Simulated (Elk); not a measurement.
# MgO (Fm-3m): optical spectra by all-electron TDDFT kernels and BSE, part 2 of 2

Can a cheap TDDFT kernel stand in for the Bethe-Salpeter equation in MgO (Fm-3m)?

Elk 11.2.3 (patched build); PBE with a scissors shift, linear response and BSE, all-electron APW+lo. Known limits of the many-body steps: not at the basis limit; coarse k mesh; bindings not settled in the k mesh.

So far. Step 7 (Bootstrap kernel): ε(0) = 3.47, tallest peak 8.42 at 9.33 eV. Step 8 (Adiabatic LDA kernel): ε(0) = 2.86, tallest peak 6.82 at 13.29 eV.

## (10) BSE

Level of this step: Bethe-Salpeter equation on PBE with a scissors shift, all-electron APW+lo (Elk).

Light makes an electron and a hole together. The Bethe-Salpeter equation adds their screened attraction and their exchange, in a window of bands around the gap.

elk.in

```
tasks
  185
  186
  187

xctype
  20

rgkmax
  8.5

gmaxvr
  18.0

lmaxapw
  10

lmaxo
  8

nxlo
  2

lorbcnd
  .true.

autolinengy
  .true.

tshift
  .false.

ngridk
  4 4 4

vkloff
  0.05 0.15 0.25

nempty
  10

swidth
  0.00551

scissor
  0.08595

gmaxrf
  2.5

wplot
  323 100 0
  0.0 0.5953

optcomp
  1 1
  2 2
  3 3

nvbse
  3

ncbse
  3

sppath
  './'

avec
  -0.0000000000 3.9627583152 3.9627583152
  3.9627583152 -0.0000000000 3.9627583152
  3.9627583152 3.9627583152 -0.0000000000

atoms
  2
  'Mg.in'
  1
  0.0000000000 0.0000000000 0.0000000000
  'O.in'
  1
  0.5000000000 0.5000000000 0.5000000000
```

Launch:

```
> OMP_NUM_THREADS=4 elk > log
```

Numbers of over 12 decimals in the logs are rounded to 6 here.

What it wrote:

```text
┌─────────────────────────────────┐
│ Elk code version 11.2.3 started │
└─────────────────────────────────┘

Info(readinput): the functional depends on the density's gradient
 muffin-tin radial points multiplied by    2.00000
 (not where nrmtscf is given)

┌────────────────────┐
│ Current task : 185 │
└────────────────────┘
Info(checkmt): changed muffin-tin radius of species 1 (Mg) from   2.2000 to   2.1520
Info(checkmt): changed muffin-tin radius of species 2 (O) from   1.8000 to   1.7607

Info(writehmlbse): setting up BSE Hamiltonian matrix
Info(hmlxbse): 1 of 64 k-points
Info(hmlxbse): 2 of 64 k-points
[... further progress lines ...]

Info(writehmlbse): BSE Hamiltonian matrix written to HMLBSE.OUT

┌────────────────────┐
│ Current task : 186 │
└────────────────────┘
Info(writeevbse): diagonalising the BSE Hamiltonian matrix

Info(writeevbse):
 BSE eigenvectors and eigenvalues written to EVBSE.OUT
 BSE eigenvalues written to EIGVAL_BSE.OUT

┌────────────────────┐
│ Current task : 187 │
└────────────────────┘

Info(dielectric_bse):
 dielectric tensor written to EPSILON_BSE_ij.OUT
 for components
  i = 1, j = 1
  i = 2, j = 2
  i = 3, j = 3

┌──────────────────┐
│ Elk code stopped │
└──────────────────┘
```

The job ended after 20 s (4 threads of Arm Neoverse V1, shared host; peak memory 0.1 GiB).

ε(0) = 3.04, tallest peak 8.47 at 8.07 eV; lowest state 6.184 eV.

The ε₂, BSE has structure finer than the step of the table below, so its rows give means over 0.5 eV, whole bins alone (the curve runs from 0 to 16.1 eV). Peaks (eV: height): 6.22: 5.50, 8.07: 8.47, 8.88: 5.35, 9.88: 4.71, 11.43: 8.24, 15.35: 3.37.

Broadening 0.15 eV; scissors 2.34 eV from TB09; shifted mesh; transition window only; mean of xx, yy and zz. Limits: finite bands, cutoff and mesh; coarse k mesh; exciton not shown settled in the k mesh. Table of ε₂, BSE by photon energy; means over each step:

| photon energy (eV) | ε₂, BSE |
| --- | --- |
| 0.5 | 0.00375 |
| 1.0 | 0.00768 |
| 1.5 | 0.0120 |
| 2.0 | 0.0170 |
| 2.5 | 0.0231 |
| 3.0 | 0.0311 |
| 3.5 | 0.0420 |
| 4.0 | 0.0586 |
| 4.5 | 0.0872 |
| 5.0 | 0.149 |
| 5.5 | 0.366 |
| 6.0 | 2.71 |
| 6.5 | 2.53 |
| 7.0 | 0.580 |
| 7.5 | 0.969 |
| 8.0 | 5.81 |
| 8.5 | 5.13 |
| 9.0 | 4.06 |
| 9.5 | 2.29 |
| 10.0 | 3.47 |
| 10.5 | 1.99 |
| 11.0 | 4.33 |
| 11.5 | 6.31 |
| 12.0 | 2.53 |
| 12.5 | 1.65 |
| 13.0 | 1.90 |
| 13.5 | 1.79 |
| 14.0 | 1.59 |
| 14.5 | 1.87 |
| 15.0 | 2.40 |
| 15.5 | 2.82 |

## (11) BSE, triplet (no exchange term)

Changes to elk.in since step 10:

```diff
@@ -65,2 +65,5 @@
 
+hxbse
+  .false.
+
 sppath
```

Launch:

```
> OMP_NUM_THREADS=4 elk > log
```

What it wrote:

```text
┌─────────────────────────────────┐
│ Elk code version 11.2.3 started │
└─────────────────────────────────┘

Info(readinput): the functional depends on the density's gradient
 muffin-tin radial points multiplied by    2.00000
 (not where nrmtscf is given)

┌────────────────────┐
│ Current task : 185 │
└────────────────────┘
Info(checkmt): changed muffin-tin radius of species 1 (Mg) from   2.2000 to   2.1520
Info(checkmt): changed muffin-tin radius of species 2 (O) from   1.8000 to   1.7607

Info(writehmlbse): setting up BSE Hamiltonian matrix
Info(hmldbse): 1 of 64 k-points
Info(hmldbse): 2 of 64 k-points
[... further progress lines ...]

Info(writehmlbse): BSE Hamiltonian matrix written to HMLBSE.OUT

┌────────────────────┐
│ Current task : 186 │
└────────────────────┘
Info(writeevbse): diagonalising the BSE Hamiltonian matrix

Info(writeevbse):
 BSE eigenvectors and eigenvalues written to EVBSE.OUT
 BSE eigenvalues written to EIGVAL_BSE.OUT

┌────────────────────┐
│ Current task : 187 │
└────────────────────┘

Info(dielectric_bse):
 dielectric tensor written to EPSILON_BSE_ij.OUT
 for components
  i = 1, j = 1
  i = 2, j = 2
  i = 3, j = 3

┌──────────────────┐
│ Elk code stopped │
└──────────────────┘
```

Elapsed: 14 s, on 4 threads; peak memory 0.09 GiB; 54 s of CPU time.

The lowest triplet lies at 6.101 eV; without spin-orbit coupling triplets are dark, so no spectrum is read.

## (12) BSE, no direct term

Changes to elk.in since step 11:

```diff
@@ -65,3 +65,3 @@
 
-hxbse
+hdbse
   .false.
```

Launch:

```
> OMP_NUM_THREADS=4 elk > log
```

What it wrote:

```text
┌─────────────────────────────────┐
│ Elk code version 11.2.3 started │
└─────────────────────────────────┘

Info(readinput): the functional depends on the density's gradient
 muffin-tin radial points multiplied by    2.00000
 (not where nrmtscf is given)

┌────────────────────┐
│ Current task : 185 │
└────────────────────┘
Info(checkmt): changed muffin-tin radius of species 1 (Mg) from   2.2000 to   2.1520
Info(checkmt): changed muffin-tin radius of species 2 (O) from   1.8000 to   1.7607

Info(writehmlbse): setting up BSE Hamiltonian matrix
Info(hmlxbse): 1 of 64 k-points
Info(hmlxbse): 2 of 64 k-points
[... further progress lines ...]

Info(writehmlbse): BSE Hamiltonian matrix written to HMLBSE.OUT

┌────────────────────┐
│ Current task : 186 │
└────────────────────┘
Info(writeevbse): diagonalising the BSE Hamiltonian matrix

Info(writeevbse):
 BSE eigenvectors and eigenvalues written to EVBSE.OUT
 BSE eigenvalues written to EIGVAL_BSE.OUT

┌────────────────────┐
│ Current task : 187 │
└────────────────────┘

Info(dielectric_bse):
 dielectric tensor written to EPSILON_BSE_ij.OUT
 for components
  i = 1, j = 1
  i = 2, j = 2
  i = 3, j = 3

┌──────────────────┐
│ Elk code stopped │
└──────────────────┘
```

Run time: 7.4 s. Hardware: 4 threads; peak memory 0.1 GiB.

ε(0) = 2.54, tallest peak 7.82 at 13.44 eV; lowest state 7.459 eV.

## (13) BSE, fewer transitions

Changes to elk.in since step 12:

```diff
@@ -60,9 +60,6 @@
 nvbse
-  3
+  2
 
 ncbse
-  3
-
-hdbse
-  .false.
+  2
```

Launch:

```
> OMP_NUM_THREADS=4 elk > log
```

What it wrote:

```text
┌─────────────────────────────────┐
│ Elk code version 11.2.3 started │
└─────────────────────────────────┘

Info(readinput): the functional depends on the density's gradient
 muffin-tin radial points multiplied by    2.00000
 (not where nrmtscf is given)

┌────────────────────┐
│ Current task : 185 │
└────────────────────┘
Info(checkmt): changed muffin-tin radius of species 1 (Mg) from   2.2000 to   2.1520
Info(checkmt): changed muffin-tin radius of species 2 (O) from   1.8000 to   1.7607

Info(writehmlbse): setting up BSE Hamiltonian matrix
Info(hmlxbse): 1 of 64 k-points
Info(hmlxbse): 2 of 64 k-points
[... further progress lines ...]

Info(writehmlbse): BSE Hamiltonian matrix written to HMLBSE.OUT

┌────────────────────┐
│ Current task : 186 │
└────────────────────┘
Info(writeevbse): diagonalising the BSE Hamiltonian matrix

Info(writeevbse):
 BSE eigenvectors and eigenvalues written to EVBSE.OUT
 BSE eigenvalues written to EIGVAL_BSE.OUT

┌────────────────────┐
│ Current task : 187 │
└────────────────────┘

Info(dielectric_bse):
 dielectric tensor written to EPSILON_BSE_ij.OUT
 for components
  i = 1, j = 1
  i = 2, j = 2
  i = 3, j = 3

┌──────────────────┐
│ Elk code stopped │
└──────────────────┘
```

Run time: 15 s. Hardware: 4 threads; peak memory 0.09 GiB; 66 s of CPU time.

ε(0) = 2.54, tallest peak 8.44 at 8.12 eV; lowest state 6.197 eV.

## (14) BSE, beyond Tamm-Dancoff

Changes to elk.in since step 13:

```diff
@@ -60,6 +60,9 @@
 nvbse
-  2
+  3
 
 ncbse
-  2
+  3
+
+bsefull
+  .true.
```

Launch:

```
> OMP_NUM_THREADS=4 elk > log
```

What it wrote:

```text
┌─────────────────────────────────┐
│ Elk code version 11.2.3 started │
└─────────────────────────────────┘

Info(readinput): the functional depends on the density's gradient
 muffin-tin radial points multiplied by    2.00000
 (not where nrmtscf is given)

┌────────────────────┐
│ Current task : 185 │
└────────────────────┘
Info(checkmt): changed muffin-tin radius of species 1 (Mg) from   2.2000 to   2.1520
Info(checkmt): changed muffin-tin radius of species 2 (O) from   1.8000 to   1.7607

Info(writehmlbse): setting up BSE Hamiltonian matrix
Info(hmlxbse): 1 of 64 k-points
Info(hmlxbse): 3 of 64 k-points
[... further progress lines ...]

Info(writehmlbse): BSE Hamiltonian matrix written to HMLBSE.OUT

┌────────────────────┐
│ Current task : 186 │
└────────────────────┘
Info(writeevbse): diagonalising the BSE Hamiltonian matrix

Info(writeevbse):
 BSE eigenvectors and eigenvalues written to EVBSE.OUT
 BSE eigenvalues written to EIGVAL_BSE.OUT

┌────────────────────┐
│ Current task : 187 │
└────────────────────┘

Info(dielectric_bse):
 dielectric tensor written to EPSILON_BSE_ij.OUT
 for components
  i = 1, j = 1
  i = 2, j = 2
  i = 3, j = 3

┌──────────────────┐
│ Elk code stopped │
└──────────────────┘
```

Wall time 37 s (4 threads); peak memory 0.12 GiB.

ε(0) = 3.04, tallest peak 8.49 at 8.07 eV; lowest state 6.182 eV.

## (15) BSE, more valence bands than there are

Changes to elk.in since step 14:

```diff
@@ -60,3 +60,3 @@
 nvbse
-  3
+  200
 
@@ -64,5 +64,2 @@
   3
-
-bsefull
-  .true.
```

Launch:

```
> OMP_NUM_THREADS=4 elk > log
```

What it wrote:

```text
┌─────────────────────────────────┐
│ Elk code version 11.2.3 started │
└─────────────────────────────────┘

Info(readinput): the functional depends on the density's gradient
 muffin-tin radial points multiplied by    2.00000
 (not where nrmtscf is given)

┌────────────────────┐
│ Current task : 185 │
└────────────────────┘
Info(checkmt): changed muffin-tin radius of species 1 (Mg) from   2.2000 to   2.1520
Info(checkmt): changed muffin-tin radius of species 2 (O) from   1.8000 to   1.7607

Error(genidxbse): not enough valence states, reduce nvbse
```

Run time: 0.31 s. Hardware: 4 threads; peak memory 0.06 GiB.

The run stopped with an error after 0.31 s.

The program's words: Error(genidxbse): not enough valence states, reduce nvbse

The fault put into this input: more valence bands than there are.

## (16) The spectra together

All on the shifted 4×4×4 mesh, broadened by 0.15 eV. Times are wall times on 4 threads of Arm Neoverse V1, shared host, good to a factor of about two. BSE times leave out the screening step.

| level | ε(0) | tallest peak (eV) | height | lowest state (eV) | binding (eV) | time |
| --- | --- | --- | --- | --- | --- | --- |
| independent particles | 2.92 | 13.29 | 7.21 | - | - | 1 s |
| RPA with local fields | 2.83 | 13.29 | 6.63 | - | - | 2.1 s |
| bootstrap kernel | 3.47 | 9.33 | 8.42 | - | - | 2.2 s |
| adiabatic LDA kernel | 2.86 | 13.29 | 6.82 | - | - | 2.6 s |
| BSE | 3.04 | 8.07 | 8.47 | 6.184 | 1.249 | 20 s |
| BSE, triplet (no exchange term) | - | - | - | 6.101 | 1.332 | 14 s |
| BSE, no direct term | 2.54 | 13.44 | 7.82 | 7.459 | -0.027 | 7.4 s |
| BSE, fewer transitions | 2.54 | 8.12 | 8.44 | 6.197 | 1.236 | 15 s |
| BSE, beyond Tamm-Dancoff | 3.04 | 8.07 | 8.49 | 6.182 | 1.251 | 37 s |

## (17) What came out

```json
{
  "PBE gap": "4.86 eV",
  "TB09 gap": "7.20 eV (loop not fully converged; the shift rests on it)",
  "lowest exciton, BSE": "6.18 eV (not settled in the k mesh)",
  "kernel nearest to BSE": "bootstrap kernel"
}
```

**Reading.** Judged by the weight under ε₂ up to 1 eV above the direct gap, bootstrap kernel comes nearest to BSE (49 % of it); the others hold 20 % (RPA with local fields), 20 % (adiabatic LDA kernel) and 20 % (independent particles). BSE puts the lowest exciton at 6.18 eV, 1.25 eV under the least direct gap on this mesh; one mesh cell's Coulomb term is 1.37 eV, so the binding is not shown settled. Local fields lower ε(0) from 2.92 to 2.83. BSE gives 3.04 from its narrow window of bands, against 2.54 without the direct term. No kernel puts its tallest peak under the direct gap; smaller peaks under it are not judged by this test. The variant «triplet (no exchange term)» moves the lowest state by −0.083 eV. The variant «no direct term» moves the lowest state by +1.276 eV. The variant «fewer transitions» moves the lowest state by +0.013 eV. The variant «beyond Tamm-Dancoff» moves the lowest state by −0.002 eV. The mesh is coarse, so peak shapes are jagged and only trends between levels carry over. The shifted mesh breaks the symmetry, so axes that should agree can differ.

[Paths, hosts, dates, memory and timing lines, banners, echoed tables and standing remarks are left out of the program output.]

[Logs are printed without paths, hosts, clocks, repeated set-up lines and the standing remarks that a program may print on its own settings, such as how far it seeks lower states.]

[Runs of the session that timed out or met a known fault of the program may be left out.]

[Hosts, paths, dates, database ids (printed as entryN), source tags and the programs' standing remarks are cut or masked in the printed files.]
